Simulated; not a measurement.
# ErH2: parallel and opposed starts

A self-consistent run ends on one state, which hangs on the start. Several orders of ErH2 are therefore started and their energies compared.

Calculated with an electronic-structure code; PBE with U = 6 eV on Er f; plane-wave spin-polarised DFT, collinear, default PAW files, self-consistent single point.

Most raw output is cut from this account.

In doubt: a part-filled 4f shell, where there is one, can sit in one of many states (steps 2, 3, 4), so energies may not be the lowest and differences between runs may mislead; couplings from runs with rigid moments are approximate, which bears on exchange couplings and what follows from them; derivatives with an open 4f shell can jump between states (in some of the runs), which bears on exchange couplings and what follows from them.

## Step 1: Starting point

The structure is cubic, space group Fm-3m (No. 225). Conventional cell: a = 5.123 Å, b = 5.123 Å, c = 5.123 Å, α = 90.00°, β = 90.00°, γ = 90.00°. Nearest to Er lie 8 H at 2.22 Å. H has 4 Er at 2.22 Å nearest. Farther neighbours are not listed.

## Step 2: Start 1: ferro +

The first start has every moment pointing the same way.

File input.yaml:

```yaml
crystal:
  lattice:
    - [0.0, 2.5615, 2.5615]
    - [2.5615, 0.0, 2.5615]
    - [2.5615, 2.5615, 0.0]
  atoms:
    - { symbol: Er, position: [0.0, 0.0, 0.0], spin: 3.0 }
    - { symbol: H, position: [0.25, 0.25, 0.25] }
    - { symbol: H, position: [0.75, 0.75, 0.75] }
magnetization:
  spin_polarized: true
kpoints:
  mp_grid: { grid: [12, 12, 12] }
hamiltonian:
  xc: pbe
  hubbard: { sites: [{ species: Er, l: f, u_eff: 6.0 }] }
scf:
  occupations: { method: fermi_dirac, width: 0.05 }
checkpoint:
  write: ground.run
  compress: false
  write_wavefunctions: false
  write_every: 100000
```

Launch:

```bash
> dft run input.yaml --threads 2 --pin off --max-ram 5120MiB --backend cpu --events-out ev --progress --plain --runs-dir out
```

Wall time 22 s (2 threads of Arm Neoverse V2, shared host); peak memory 0.5 GiB.

Site moment by atom:

```
atom  site moment (μB)
 Er1              2.96
  H2              0.00
  H3              0.00
```

The run ends ferromagnetic, with moments up to 2.96 μB.

## Step 3: Order 2, typed as antiferro q=(0,1/2,1/2) +−

Wavevectors q are in fractions of the reciprocal vectors of the first cell as typed.

Now an order with opposed moments, at the same cutoff and smearing.

This order needs a doubled cell of 6 atoms.

input.yaml, the sections that differ from step 2:

```yaml
crystal:
  lattice:
    - [0.0, 2.5615, 2.5615]
    - [5.123, 0.0, 5.123]
    - [5.123, 2.5615, 2.5615]
  atoms:
    - { symbol: Er, position: [0.0, 0.0, 0.0], spin: 3.0 }
    - { symbol: Er, position: [0.0, 0.5, 0.0], spin: -3.0 }
    - { symbol: H, position: [0.25, 0.0, 0.25] }
    - { symbol: H, position: [0.25, 0.5, 0.25] }
    - { symbol: H, position: [0.75, 0.0, 0.75] }
    - { symbol: H, position: [0.75, 0.5, 0.75] }
kpoints:
  mp_grid: { grid: [12, 6, 12] }
# magnetization, hamiltonian, scf, checkpoint: as in step 2
```

Run time: 2.1 min. Hardware: 2 threads; peak memory 1.2 GiB.

Site moment by atom:

```
atom  site moment (μB)
 Er1              2.96
 Er2             -2.96
  H3              0.00
  H4              0.00
  H5              0.00
  H6              0.00
```

The run ends antiferromagnetic, with moments up to 2.96 μB, 0.252 meV an atom below the first run in free energy.

## Step 4: Run 3 (antiferro q=(0,0,1/2) +−)

The density is converged from the given moments; the state reached depends on that start.

The cell is doubled to 6 atoms to hold this order.

This run holds the same structure in another cell (b 7.245 → 3.623 Å, c 6.274 → 7.245 Å, α 30.0 → 60.0°, β 54.7 → 60.0°).

input.yaml, the sections that differ from step 3:

```yaml
crystal:
  lattice:
    - [0.0, 2.5615, 2.5615]
    - [2.5615, 0.0, 2.5615]
    - [5.123, 5.123, 0.0]
  atoms:
    - { symbol: Er, position: [0.0, 0.0, 0.0], spin: 3.0 }
    - { symbol: Er, position: [0.0, 0.0, 0.5], spin: -3.0 }
    - { symbol: H, position: [0.25, 0.25, 0.125] }
    - { symbol: H, position: [0.25, 0.25, 0.625] }
    - { symbol: H, position: [0.75, 0.75, 0.375] }
    - { symbol: H, position: [0.75, 0.75, 0.875] }
kpoints:
  mp_grid: { grid: [12, 12, 6] }
# magnetization, hamiltonian, scf, checkpoint: as in step 3
```

Run time: 79 s. Hardware: 2 threads; peak memory 0.73 GiB; 2.6 min of CPU time.

Site moment by atom:

```
atom  site moment (μB)
 Er1              2.97
 Er2             -2.97
  H3              0.00
  H4              0.00
  H5              0.00
  H6              0.00
```

The run ends antiferromagnetic, with moments up to 2.97 μB, 0.626 meV an atom below the first run in free energy.

## Step 5: Ranking

Lowest of the starts tried; no proof of the ground state. Ranking, by row:

```
               typed order        final state  order kept  energy over the lowest (meV an atom)  energy (meV a magnetic atom)  largest moment (μB)  net moment (μB a cell)  atoms
  antiferro q=(0,0,1/2) +-  antiferromagnetic         yes                                     0                             0                2.967                       0      6
antiferro q=(0,1/2,1/2) +-  antiferromagnetic         yes                                 0.374                         1.123                2.963                       0      6
                   ferro +      ferromagnetic         yes                                 0.626                         1.879                2.959                   3.025      3
```

## Step 6: Against a Heisenberg model

Couplings from a run on the lowest state (rigid moments), for some of the shells:

```
 pair  distance (Å)  mean J (meV)  range within the shell (meV)
Er–Er          3.62       -0.0442                          0.15
Er–Er          5.12       -0.0319                             0
Er–Er          6.27       -0.0145                         0.021
Er–Er          7.25        0.0168                         0.011
Er–Er          8.10        0.0195                             0
Er–Er          8.87       0.00380                             0
Er–Er          9.58       0.00233                             0
Er–Er         10.25       -0.0312                             0
```

With E = −Σ J e·e over ordered pairs, summed pair by pair out to 10.87 Å, the orders cost (meV a magnetic atom):

```
               typed order  self-consistent  from the couplings
  antiferro q=(0,0,1/2) +-              0.0                 0.0
antiferro q=(0,1/2,1/2) +-              1.1                 1.2
                   ferro +              1.9                 1.8
```

## Step 7: What came out

| Item | Value |
| --- | --- |
| lowest state found | antiferromagnetic (typed antiferro q=(0,0,1/2) +−) |
| largest site moment in that state | 2.97 μB |
| net moment a cell in that state | 0 μB |
| next state | antiferromagnetic, 1.12 meV a magnetic atom higher |

What this shows: Of the runs that finished, the antiferromagnetic state from the start «antiferro q=(0,0,1/2) +−» lies lowest, with moments up to 2.97 μB, 1.1 meV a magnetic atom below the next, another antiferromagnetic state. The two lowest states lie so close that the mesh, the functional or spin–orbit coupling could swap them. The moments on Er change by no more than 1 % between the orders, so they keep their size. A coupling run on the lowest state with moments reads a negative rotation (-0.054 meV a cell at q = (0.00, 0.12, 0.00) of its cell, a point of a coarse mesh), so another order, collinear or not, may lie lower; for orders in the ranking the self-consistent energies outweigh this reading. The couplings rank the orders as the self-consistent runs do; the largest miss is 0.106 meV, on an order at 1.12 meV.

Caveats: Only free energies at a smearing of 0.05 eV are compared; with states at the Fermi level the differences shift at zero width. Only the starts of this study were tried, which is no proof of the ground state: further patterns and wavevectors are not in the ranking. The cell is a database entry; whether it is the phase that this substance takes at low temperature was not checked, so the results belong to this structure alone. Open f shells have many stationary orbital fillings and no spin–orbit coupling acts here, so the state need not be the lowest and spin-only moments miss the orbital part.

[Logs and program files are shortened in this print: banners, set-up blocks, solver, clock and traceback lines can be left out without a mark of their own.]

[Logs are printed without paths, hosts, clocks, repeated set-up lines and the standing remarks that a program may print on its own settings, such as how far it seeks lower states.]

[Hosts, paths, dates, database ids (printed as entryN), source tags and the programs' standing remarks are cut or masked in the printed files.]

[Where a cell is said to come from a database of computed structures, the database is the Materials Project.]
